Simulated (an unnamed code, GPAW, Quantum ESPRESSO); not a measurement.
# The valence band of SnS as photoemission sees it

What would valence photoemission of SnS look like, and what sets its shape?

What experiments report for this system:
- Spin–orbit splitting, Sn 3d core-level splitting (3d3/2 - 3d5/2): 8.5 eV (XPS, Al Kalpha; single crystal exfoliated in UHV; 300 K; atomic-like core-level splitting, not a band splitting). “Linear dichroism of the optical properties of SnS and SnSe van der Waals crystals”, 2024, arxiv:2409.17412.

Method: DFT, PBE, plane-wave PAW, default files, scalar-relativistic, in the first sound run; inputs show where later runs differ, in the unnamed code, Quantum ESPRESSO 7.5 and GPAW 26.7.0.

Most raw output is cut from this account.

## (1) The starting structure

The structure is orthorhombic, space group Pnma (No. 62). The conventional cell has a = 11.200 Å, b = 3.987 Å, c = 4.334 Å, α = 90.00°, β = 90.00°, γ = 90.00°. Nearest to Sn lie 3 S at 2.63 to 2.67 Å. S has 3 Sn at 2.63 to 2.67 Å nearest. Farther neighbours and most contacts between anions are not listed.

As a file:

```cif
data_structure
_symmetry_space_group_name_H-M 'Pnma'
_symmetry_Int_Tables_number 62
_cell_length_a 11.2000
_cell_length_b 3.9870
_cell_length_c 4.3340
_cell_angle_alpha 90.000
_cell_angle_beta 90.000
_cell_angle_gamma 90.000
_cell_volume 193.53
loop_
_atom_site_label
_atom_site_type_symbol
_atom_site_symmetry_multiplicity
_atom_site_Wyckoff_symbol
_atom_site_fract_x
_atom_site_fract_y
_atom_site_fract_z
_atom_site_occupancy
Sn1 Sn 4 c 0.88060 0.75000 0.88020 1
S1 S 4 c 0.14920 0.75000 0.52070 1
```

## (2) Self-consistent run, DOS and bands

First the ground state, then the DOS by atom and shell, which the cross sections turn into spectra. The DOS is taken on a denser mesh than the density.

File input.yaml:

```yaml
crystal:
  lattice:
    - [11.2, 0.0, 0.0]
    - [0.0, 3.987, 0.0]
    - [0.0, 0.0, 4.334]
  atoms:
    - { symbol: Sn, position: [0.8806, 0.75, 0.8802] }
    - { symbol: Sn, position: [0.6194, 0.25, 0.3802] }
    - { symbol: Sn, position: [0.3806, 0.75, 0.6198] }
    - { symbol: Sn, position: [0.1194, 0.25, 0.1198] }
    - { symbol: S, position: [0.1492, 0.75, 0.5207] }
    - { symbol: S, position: [0.3508, 0.25, 0.0207] }
    - { symbol: S, position: [0.6492, 0.75, 0.9793] }
    - { symbol: S, position: [0.8508, 0.25, 0.4793] }
kpoints:
  mp_grid: { grid: [2, 6, 6] }
  band_path:
    path:
      - [0.0, 0.0, 0.0]
      - [0.5, 0.0, 0.0]
      - [0.5, 0.5, 0.0]
      - [0.0, 0.5, 0.0]
      - [0.0, 0.0, 0.0]
      - [0.0, 0.0, 0.5]
      - [0.5, 0.0, 0.5]
      - [0.5, 0.5, 0.5]
      - [0.0, 0.5, 0.5]
      - [0.0, 0.0, 0.5]
    npoints: 10
scf:
  occupations: { method: fermi_dirac, width: 0.02 }
  n_extra_bands: 20
hamiltonian:
  xc: pbe
  pseudopotentials: { kind: paw }
output:
  forces: true
  stress: true
  dos:
    projected: true
    de: 0.05
    e_range: [-30, 12]
    nscf_kmesh: { grid: [4, 10, 10] }
  fatbands: true
```

Command:

```sh
> dft run input.yaml --threads 2 --pin off --max-ram 6144MiB --backend cpu --events-out ev --progress --plain --runs-dir out
```

Elapsed: 71 s, on 2 threads of Arm Neoverse V1, shared host; peak memory 0.81 GiB.

This step gave:

- free energy: -27708.6599 eV
- Fermi energy: 8.657 eV
- symmetry operations: 8
- pressure: 2.344 GPa
- gap on the k-mesh: 0.8412 eV
- zero of energy: valence-band maximum
- share of occupied states in no projected shell: 0.0035 of the occupied states in the window
- gap on the path: 0.8035 eV
- least direct gap on the path: 0.9329 eV
- valence top on path: 0.0693 eV

Electronic bands along the path, in eV, zero at the valence-band maximum; v1 is the highest filled band, c1 the lowest empty one:

```tsv
point	v4	v3	v2	v1	c1	c2	c3	c4
Γ	-1.86	-1.14	-0.75	-0.49	0.99	2.98	3.02	3.09
halfway	-1.92	-1.69	-0.68	-0.51	1.68	2.79	2.86	3.20
X	-2.08	-2.08	-0.58	-0.58	2.70	2.70	2.75	2.75
halfway	-1.60	-1.60	-0.48	-0.48	1.85	1.85	2.79	2.79
S	-1.04	-1.04	-1.04	-1.04	1.70	1.70	1.70	1.70
halfway	-1.04	-1.04	-0.94	-0.94	1.45	1.45	1.79	1.79
Y	-0.97	-0.97	-0.88	-0.88	1.32	1.32	1.72	1.72
halfway	-1.69	-0.79	-0.73	-0.20	1.22	1.48	2.59	2.70
Γ	-1.86	-1.14	-0.75	-0.49	0.99	2.98	3.02	3.09
halfway	-1.30	-1.10	-0.52	-0.23	1.45	1.55	2.53	2.66
Z	-0.93	-0.93	-0.04	-0.04	1.55	1.55	2.04	2.04
halfway	-0.80	-0.80	-0.01	-0.01	1.51	1.51	2.04	2.04
U	-0.72	-0.72	0.00	0.00	1.51	1.51	1.99	1.99
halfway	-1.66	-1.66	-1.22	-1.22	2.55	2.55	3.23	3.23
R	-1.61	-1.61	-1.61	-1.61	2.69	2.69	2.69	2.69
halfway	-2.06	-2.06	-1.42	-1.42	2.73	2.73	2.91	2.91
T	-2.36	-2.36	-1.42	-1.42	2.85	2.85	3.04	3.04
halfway	-1.52	-1.52	-0.88	-0.88	1.69	1.69	3.21	3.21
Z	-0.93	-0.93	-0.04	-0.04	1.55	1.55	2.04	2.04
```

Of the projections kept (Sn s, Sn p, S s, S p, not projected), the largest for each band there; the rest of the weight can lie on other orbitals:

```tsv
point	v4	v3	v2	v1	c1	c2	c3	c4
Γ	S p 0.88	S p 0.58	S p 0.75	S p 0.68	Sn p 0.72	not projected 0.47	not projected 0.41	Sn p 0.64
X	S p 0.85	S p 0.85	S p 0.73	S p 0.73	Sn p 0.43	Sn p 0.43	Sn p 0.59	Sn p 0.59
S	S p 0.40	S p 0.40	S p 0.40	S p 0.40	Sn p 0.49	Sn p 0.49	Sn p 0.49	Sn p 0.49
Y	S p 0.38	S p 0.38	S p 0.48	S p 0.48	Sn p 0.60	Sn p 0.60	Sn p 0.35	Sn p 0.35
Γ	S p 0.88	S p 0.58	S p 0.75	S p 0.68	Sn p 0.72	not projected 0.47	not projected 0.41	Sn p 0.64
Z	S p 0.45	S p 0.45	S p 0.42	S p 0.42	Sn p 0.67	Sn p 0.67	Sn p 0.48	Sn p 0.48
```

The DOS has structure finer than the step of the table below, so its rows give means over 1 eV, whole bins alone (the curve runs from -22.7 to 7.86 eV). Peaks (eV: height): total -21.2: 237; S 3p -2.6: 5.32, -2.1: 7.25, -1.2: 3.48, -0.5: 3.89; Sn 5s -13.4: 0.436, -7.0: 2.70, -6.5: 3.22, -0.5: 1.79; Sn 5p 2.1: 3.85, 3.2: 5.18, 4.6: 3.88, 5.3: 2.97; S 3s -12.3: 11.2.

The DOS by E, zero at the valence-band maximum; means over each step; values in states/eV/cell:

```tsv
E (eV)	total	S 3p	Sn 5s	Sn 5p	S 3s	Sn 4d
-22	0	0	0	0	0	0
-21	40.0	0.0508	0.00156	0.0113	0.0353	39.9
-20	0	0	0	0	0	0
-19	0	0	0	0	0	0
-18	0	0	0	0	0	0
-17	0	0	0	0	0	0
-16	0	0	0	0	0	0
-15	0	0	0	0	0	0
-14	0.372	0.00437	0.0796	0.0445	0.242	0
-13	3.58	0.0466	0.341	0.632	2.54	0.0113
-12	4.05	0.0184	0.117	0.515	3.37	0.0266
-11	0	0	0	0	0	0
-10	0	0	0	0	0	0
-9	0	0	0	0	0	0
-8	1.34	0.407	0.806	0.0776	0.0461	0.00127
-7	4.43	1.39	2.52	0.264	0.226	0.00372
-6	1.84	0.594	0.900	0.115	0.223	0.00196
-5	1.57	0.770	0.233	0.462	0.0918	0.00185
-4	4.72	2.94	0.171	1.49	0.0712	0.00850
-3	6.12	4.36	0.194	1.42	0.0847	0.0137
-2	5.64	4.25	0.361	0.900	0.0500	0.0127
-1	5.38	3.04	1.11	1.05	0.0776	0.00568
0	0.964	0.524	0.297	0.118	0.00909	8.1e-4
1	0.641	0.0933	0.0566	0.394	0.0683	4.4e-4
2	4.63	0.791	0.296	2.93	0.358	0.00292
3	6.20	1.28	0.207	3.88	0.196	0.00312
4	5.32	1.08	0.0974	3.30	0.0916	0.00209
5	5.07	1.02	0.0718	2.83	0.0879	0.00140
6	3.56	0.593	0.0344	1.43	0.0402	6.2e-4
7	3.80	0.170	0.0102	0.513	0.0175	2.4e-4
```

Simulated valence spectra by photon energy, shown to 13 eV, since a deeper line would dwarf them at some energies; the 100 % can be that line's tail at the edge; this run's widths, added to any smearing of the DOS itself: Gaussian 0.3 eV, Lorentzian 0.2 eV plus 0.08 an eV of depth. The intensity by binding energy, zero at the valence-band maximum; values in % of the maximum within 13 eV:

```tsv
binding energy (eV)	21.2 eV	60 eV	100 eV	1486.7 eV	5414.7 eV
-1.0	2.41	10.1	3.31	4.71	3.56
-0.5	3.96	11.8	4.96	6.13	5.17
0.0	11.8	19.0	13.4	13.6	14.9
0.5	51.9	53.3	55.5	48.6	58.7
1.0	65.0	62.6	65.9	55.7	63.0
1.5	61.4	59.8	61.6	47.9	49.2
2.0	92.1	85.8	92.6	56.8	44.7
2.5	95.2	87.7	93.9	57.9	43.8
3.0	86.6	79.8	83.2	55.0	43.7
3.5	78.5	72.8	73.8	52.2	43.5
4.0	62.7	60.5	58.1	45.1	39.9
4.5	45.4	48.6	42.8	37.3	35.4
5.0	23.1	34.6	25.0	27.3	29.2
5.5	14.2	31.3	19.9	27.2	33.7
6.0	15.7	36.3	24.7	36.0	48.9
6.5	22.1	45.8	34.8	51.6	75.5
7.0	22.3	47.6	35.7	55.1	83.0
7.5	17.7	43.6	29.2	46.9	69.8
8.0	9.44	35.0	17.0	29.2	39.1
8.5	4.21	30.6	9.59	18.6	19.9
9.0	2.38	30.7	7.48	16.0	14.3
9.5	1.61	32.7	7.18	16.2	13.1
10.0	1.19	35.8	7.83	17.9	14.1
10.5	0.928	40.3	9.54	21.5	17.1
11.0	0.752	47.2	13.3	28.5	24.0
11.5	-	59.7	22.1	44.4	40.4
12.0	-	83.3	41.2	77.9	76.2
12.5	-	99.8	53.1	99.6	99.6
```

Maxima picked by a test of local sharpness, so broad peaks and shoulders can be missing; peaks within 0.45 eV of a curve's cut are left out. Valence peaks, by row:

```tsv
photon energy (eV)	binding energy (eV)	height (% of the maximum within 13 eV)	main shell	its share (%)
21.2	6.712	23.19	S 3p	87.83
21.2	2.212	100	S 3p	88.36
21.2	1.162	66.46	S 3p	82.31
60	21.21	4293	Sn 4d	99.98
60	12.56	100	Sn 4d	57.57
60	6.812	47.96	Sn 4d	41.68
60	2.212	92.15	S 3p	77.66
60	1.162	63.65	S 3p	69.61
100	21.21	405.6	Sn 4d	99.76
100	12.46	53.38	S 3s	85.02
100	6.762	36.68	S 3p	58.85
100	2.162	100	S 3p	93.67
100	1.162	66.92	S 3p	86.61
1487	21.21	1410	Sn 4d	99.92
1487	12.46	100	S 3s	72.61
1487	6.862	55.57	Sn 5s	57.52
1487	2.162	59.95	S 3p	59.04
5415	21.21	645.8	Sn 4d	99.81
5415	12.46	100	S 3s	77.03
5415	6.912	83.46	Sn 5s	80.93
5415	2.112	45.42	Sn 5p	34.37
5415	0.7122	66.16	Sn 5s	63.54
```

The intensity has structure finer than the step of the table below, so its rows give means over 2 eV, whole bins alone (the curve runs from -22.7 to 1.46 eV). Peaks (eV: height): S K-beta -2.2: 99.9; S K-beta, E along x -2.2: 100; S K-beta, E along y -2.3: 101; S K-beta, E along z -2.3: 98.9; S L2,3 -12.4: 99.8.

Shapes are the site's partial DOS without matrix elements, which overweights lines from ligand s bands. Table of intensity by emission energy less the core level's binding energy, zero at the valence-band maximum; means over each step; values in % of the unpolarised maximum:

```tsv
emission energy less the core level's binding energy (eV)	S K-beta	S K-beta, E along x	S K-beta, E along y	S K-beta, E along z	S L2,3
-20	0.421	0.427	0.426	0.408	0.898
-18	0.362	0.364	0.364	0.358	1.39
-16	0.482	0.486	0.482	0.479	3.71
-14	0.909	0.930	0.887	0.910	28.2
-12	1.40	1.42	1.37	1.41	61.9
-10	2.43	2.42	2.46	2.40	6.78
-8	13.0	12.9	13.9	12.1	4.41
-6	22.2	22.2	23.1	21.3	7.15
-4	60.5	58.1	61.7	61.7	3.40
-2	85.0	85.7	84.0	85.2	2.79
0	28.8	32.1	22.9	31.5	1.11
```

Sums over each group's atoms; left-over states aren't shared out by site. Site centres, by row:

```tsv
group	element	shell	occupied states	centre of occupied part (eV)	centre up to the window's top (eV)
Sn1	Sn	5s	7.14	-5.699	-4.844
Sn1	Sn	5p	7.109	-4.771	1.121
Sn1	Sn	4d	39.99	-21.16	-21.15
S5	S	3s	7.063	-11.71	-10.1
S5	S	3p	18.41	-3.195	-1.641
```

Shapes are the site's partial DOS without matrix elements, which overweights lines from ligand s bands. Emission peaks, by row:

```tsv
line	energy (eV)	height (%)
S K-beta	-6.712	24.71
S K-beta	-2.262	100
S K-beta, E along x	-6.712	24.12
S K-beta, E along x	-2.212	100.2
S K-beta, E along x	-1.162	72.9
S K-beta, E along y	-6.862	28.31
S K-beta, E along y	-2.312	101.3
S K-beta, E along z	-6.562	22.3
S K-beta, E along z	-2.312	98.92
S K-beta, E along z	-1.162	72.72
S L2,3	-12.41	100
S L2,3	-6.512	9.251
```

Table of broadened DOS, unweighted empty DOS by E, zero at the valence-band maximum; read off at these points:

```tsv
E (eV)	broadened DOS, unweighted empty DOS (states/eV/cell)
-0.94	0
-0.64	0
-0.34	0
-0.14	0
-0.04	0
0.16	9.6e-6
0.46	0.00150
0.76	0.0547
1.06	0.552
1.36	1.98
1.56	3.12
1.86	4.47
2.16	5.08
2.46	5.10
2.76	5.40
3.06	6.67
3.16	6.92
3.26	6.85
3.56	5.55
3.86	5.20
4.16	5.55
4.46	5.84
4.76	5.33
4.96	4.88
5.26	4.71
5.56	4.11
5.86	3.31
6.16	3.41
6.46	3.61
6.66	3.50
6.96	3.86
7.26	4.23
```

The spectra weight each projected shell by its atomic cross section (Dirac–Hartree–Slater) and angular factor, for linear light with the analyser at 54.7° from the polarisation. Broadening, on top of any smearing of the DOS itself: a Gaussian of 0.3 eV and a Lorentzian of 0.2 eV plus 0.08 times the binding energy (full widths), Fermi edge at 77 K. Curves are cut 10 eV under the photon energy, above any shell that the free atom's threshold puts out of reach, or at the lower edge of the window: 11.2 eV at 21.2 eV, 22.8 eV at 60 eV, 22.8 eV at 100 eV, 22.8 eV at 1486.7 eV and 22.8 eV at 5414.7 eV. Dipole terms alone, which is rough above 3 keV; no background, satellites or final-state effects.

Share of each shell in the spectrum's area (%), by photon energy:

```tsv
shell	21.2 eV	60 eV	100 eV	1486.7 eV	5414.7 eV
Sn 5s	0.3	0.2	2.0	2.7	10.7
Sn 5p	16.1	0.1	0.7	1.6	4.3
Sn 4d	0.0	96.7	68.8	88.4	74.7
S 3s	0.0	0.9	7.3	4.3	8.4
S 3p	83.7	2.1	21.1	2.9	1.8
```

Cross sections used, in Mb an electron:

```tsv
shell	21.2 eV	60 eV	100 eV	1486.7 eV	5414.7 eV
Sn 5s	0.0091	0.050	0.032	6.1e-4	5.4e-5
Sn 5p	0.64	0.028	0.012	3.7e-4	2.2e-5
Sn 4d	-	4.0	0.20	0.0037	7.0e-5
S 3s	-	0.19	0.12	9.8e-4	4.3e-5
S 3p	1.1	0.18	0.13	2.5e-4	3.5e-6
```

At this level the gap is 0.80 eV on the path.

## (3) With spin–orbit coupling

This step: DFT, PBE, plane-wave PAW, default files, with spin-orbit coupling (unnamed code).

Spin–orbit coupling splits and shifts levels of heavy atoms, so the bands are solved again with spinors.

input.yaml: that of step 2 with these lines changed.

```diff
@@ -31,6 +31,6 @@
   occupations: { method: fermi_dirac, width: 0.02 }
-  n_extra_bands: 20
+  n_extra_bands: 40
 hamiltonian:
   xc: pbe
-  pseudopotentials: { kind: paw }
+  pseudopotentials: { kind: paw_fr }
 output:
@@ -43,2 +43,6 @@
     nscf_kmesh: { grid: [4, 10, 10] }
+    method: { smearing: { sigma: 0.08, scheme: gaussian } }
   fatbands: true
+magnetization:
+  noncollinear: true
+  spin_orbit: true
```

The job ended after 19 min (2 threads; peak memory 2.5 GiB; 39 min of CPU time).

Numbers from this step:

| Item | Value |
| --- | --- |
| free energy | -27717.2095 eV |
| Fermi energy | 8.645 eV |
| pressure | 2.303 GPa |
| gap on the k-mesh | 0.8229 eV |
| gap on the path | 0.7783 eV |
| least direct gap on the path | 0.9088 eV |
| valence top on path | 0.069 eV |

The electronic bands at the labelled points (eV, zero at the valence-band maximum; v1 is the highest filled band, c1 the lowest empty one):

```tsv
point	v4	v3	v2	v1	c1	c2	c3	c4
Γ	-0.75	-0.75	-0.49	-0.49	0.96	0.96	2.96	2.96
halfway	-0.68	-0.68	-0.51	-0.51	1.65	1.65	2.77	2.77
X	-0.58	-0.58	-0.58	-0.58	2.66	2.66	2.66	2.66
halfway	-0.48	-0.48	-0.48	-0.48	1.82	1.82	1.82	1.82
S	-1.03	-1.03	-1.03	-1.03	1.65	1.65	1.65	1.65
halfway	-0.94	-0.94	-0.94	-0.94	1.42	1.42	1.42	1.42
Y	-0.87	-0.87	-0.87	-0.87	1.29	1.29	1.29	1.29
halfway	-0.73	-0.73	-0.20	-0.20	1.16	1.16	1.51	1.51
Γ	-0.75	-0.75	-0.49	-0.49	0.96	0.96	2.96	2.96
halfway	-0.53	-0.53	-0.23	-0.23	1.35	1.35	1.59	1.59
Z	-0.04	-0.04	-0.04	-0.04	1.51	1.51	1.51	1.51
halfway	-0.02	-0.02	-0.02	-0.02	1.47	1.47	1.47	1.47
U	0.00	0.00	0.00	0.00	1.47	1.47	1.47	1.47
halfway	-1.22	-1.22	-1.22	-1.22	2.52	2.52	2.52	2.52
R	-1.60	-1.60	-1.60	-1.60	2.63	2.63	2.63	2.63
halfway	-1.42	-1.42	-1.42	-1.42	2.69	2.69	2.69	2.69
T	-1.42	-1.42	-1.42	-1.42	2.81	2.81	2.81	2.81
halfway	-0.91	-0.91	-0.84	-0.84	1.60	1.60	1.75	1.75
Z	-0.04	-0.04	-0.04	-0.04	1.51	1.51	1.51	1.51
```

Of the projections kept (Sn s, Sn p, S s, S p, not projected), the largest for each band there; the rest of the weight can lie on other orbitals:

```tsv
point	v4	v3	v2	v1	c1	c2	c3	c4
Γ	S p 0.75	S p 0.75	S p 0.68	S p 0.68	Sn p 0.72	Sn p 0.72	not projected 0.46	not projected 0.46
X	S p 0.73	S p 0.73	S p 0.73	S p 0.73	Sn p 0.51	Sn p 0.51	Sn p 0.51	Sn p 0.51
S	S p 0.40	S p 0.40	S p 0.40	S p 0.40	Sn p 0.50	Sn p 0.50	Sn p 0.50	Sn p 0.50
Y	S p 0.47	S p 0.47	S p 0.47	S p 0.47	Sn p 0.60	Sn p 0.60	Sn p 0.60	Sn p 0.60
Γ	S p 0.75	S p 0.75	S p 0.68	S p 0.68	Sn p 0.72	Sn p 0.72	not projected 0.46	not projected 0.46
Z	S p 0.42	S p 0.42	S p 0.42	S p 0.42	Sn p 0.67	Sn p 0.67	Sn p 0.67	Sn p 0.67
```

The DOS has structure finer than the step of the table below, so its rows give means over 1 eV, whole bins alone (the curve runs from -23.5 to 7.85 eV). Peaks (eV: height): total -21.7: 77.2, -20.7: 137; S 3p -6.6: 1.76, -2.9: 4.37, -2.1: 6.67, -0.7: 3.37; Sn 5s -7.5: 2.49, -6.9: 2.59, -6.6: 2.85, -0.5: 1.52; Sn 5p 2.1: 3.41, 2.5: 3.69, 3.3: 4.94, 4.7: 4.01; S 3s -12.3: 9.69.

Table of DOS by E, zero at the valence-band maximum; means over each step; values in states/eV/cell:

```tsv
E (eV)	total	S 3p	Sn 5s	Sn 5p	S 3s	Sn 4d
-23	0	0	0	0	0	0
-22	16.0	0.0192	5.5e-4	0.00421	0.0128	16.0
-21	24.0	0.0319	0.00104	0.00716	0.0233	23.9
-20	0.0365	3.8e-5	0	1.3e-5	1.7e-5	0.0364
-19	0	0	0	0	0	0
-18	0	0	0	0	0	0
-17	0	0	0	0	0	0
-16	0	0	0	0	0	0
-15	0	0	0	0	0	0
-14	0.427	0.00509	0.0907	0.0519	0.279	2.1e-4
-13	3.61	0.0468	0.334	0.641	2.57	0.0119
-12	3.96	0.0173	0.111	0.498	3.30	0.0268
-11	0	0	0	0	0	0
-10	0	0	0	0	0	0
-9	0	0	0	0	0	0
-8	1.38	0.424	0.832	0.0792	0.0455	0.00133
-7	4.32	1.37	2.46	0.260	0.218	0.00367
-6	1.89	0.612	0.926	0.118	0.228	0.00203
-5	1.72	0.856	0.244	0.518	0.0960	0.00206
-4	4.65	2.90	0.169	1.47	0.0669	0.00842
-3	5.97	4.23	0.193	1.39	0.0865	0.0134
-2	5.76	4.35	0.362	0.916	0.0511	0.0131
-1	5.23	2.95	1.08	1.03	0.0767	0.00558
0	1.07	0.576	0.331	0.131	0.00958	8.9e-4
1	0.810	0.116	0.0702	0.502	0.0867	5.5e-4
2	4.54	0.786	0.283	2.89	0.343	0.00286
3	6.15	1.28	0.209	3.84	0.190	0.00313
4	5.23	1.07	0.0977	3.25	0.0906	0.00206
5	5.00	0.999	0.0728	2.77	0.0871	0.00141
6	3.81	0.619	0.0363	1.50	0.0433	6.7e-4
7	3.68	0.169	0.00987	0.516	0.0175	2.4e-4
```

Simulated valence spectra by photon energy, shown to 13 eV, since a deeper line would dwarf them at some energies; the 100 % can be that line's tail at the edge; this run's widths, added to any smearing of the DOS itself: Gaussian 0.6 eV, Lorentzian 0.05 eV plus 0.08 an eV of depth. The intensity by binding energy, zero at the valence-band maximum; values in % of the maximum within 13 eV:

```tsv
binding energy (eV)	21.2 eV	60 eV	400 eV	1486.7 eV	5950 eV
-1.0	1.35	8.80	3.92	3.66	2.45
-0.5	2.52	10.2	5.38	4.86	3.91
0.0	13.0	20.1	17.9	15.1	17.9
0.5	49.3	52.2	58.4	46.8	58.1
1.0	64.2	63.7	71.8	56.0	65.4
1.5	63.2	63.0	68.0	49.1	50.9
2.0	90.5	87.0	91.8	56.3	44.2
2.5	97.5	92.2	97.0	59.3	44.0
3.0	86.1	81.5	85.2	54.9	43.0
3.5	77.6	73.6	76.5	51.8	42.8
4.0	62.5	61.4	62.5	44.9	39.5
4.5	44.7	48.6	47.6	36.8	35.2
5.0	24.0	35.2	31.6	27.8	30.3
5.5	13.6	30.5	26.3	26.6	34.0
6.0	15.1	35.8	33.6	35.8	51.1
6.5	21.4	45.3	47.0	51.2	78.6
7.0	22.1	47.6	49.6	55.3	87.5
7.5	17.3	42.9	41.2	46.2	72.2
8.0	9.36	34.2	26.1	29.0	41.0
8.5	3.87	29.1	16.0	17.4	19.4
9.0	1.94	28.9	13.4	14.4	12.7
9.5	1.24	30.8	13.5	14.5	11.4
10.0	0.891	33.8	15.0	16.2	12.3
10.5	0.684	38.1	18.0	19.7	15.2
11.0	0.548	45.1	24.2	26.8	22.2
11.5	-	58.7	38.9	44.0	40.0
12.0	-	83.2	68.3	78.5	76.8
12.5	-	99.7	86.2	99.8	99.7
```

Spectra as before, but with a recipe of its own (widths, and in some runs the light), which changes peak heights and what is resolved: Gaussian 0.6 eV, Lorentzian 0.05 eV plus 0.08 times the binding energy, linear light, analyser at 54.7°, Fermi edge at 300 K; some photon energies differ too.

Side by side:

```tsv
quantity	this run	base run	difference
gap on the path (eV)	0.7783	0.8035	-0.0252
least direct gap on the path (eV)	0.9088	0.9329	-0.0241
gap on the k-mesh (eV)	0.82287	0.84117	-0.0183
```

[end of part 1 of 3]

[Logs are printed without paths, hosts, clocks, repeated set-up lines and the standing remarks that a program may print on its own settings, such as how far it seeks lower states.]

[Hosts, paths, dates, database ids (printed as entryN), source tags and the programs' standing remarks are cut or masked in the printed files.]

[Maps of the electrostatic potential energy from the unnamed code leave out the sawtooth potential of an applied field or a dipole correction, so their vacuum need not be flat; work functions include it.]

[Peak lists hold at most the 14 tallest peaks of each spectrum; further lines can be left out.]
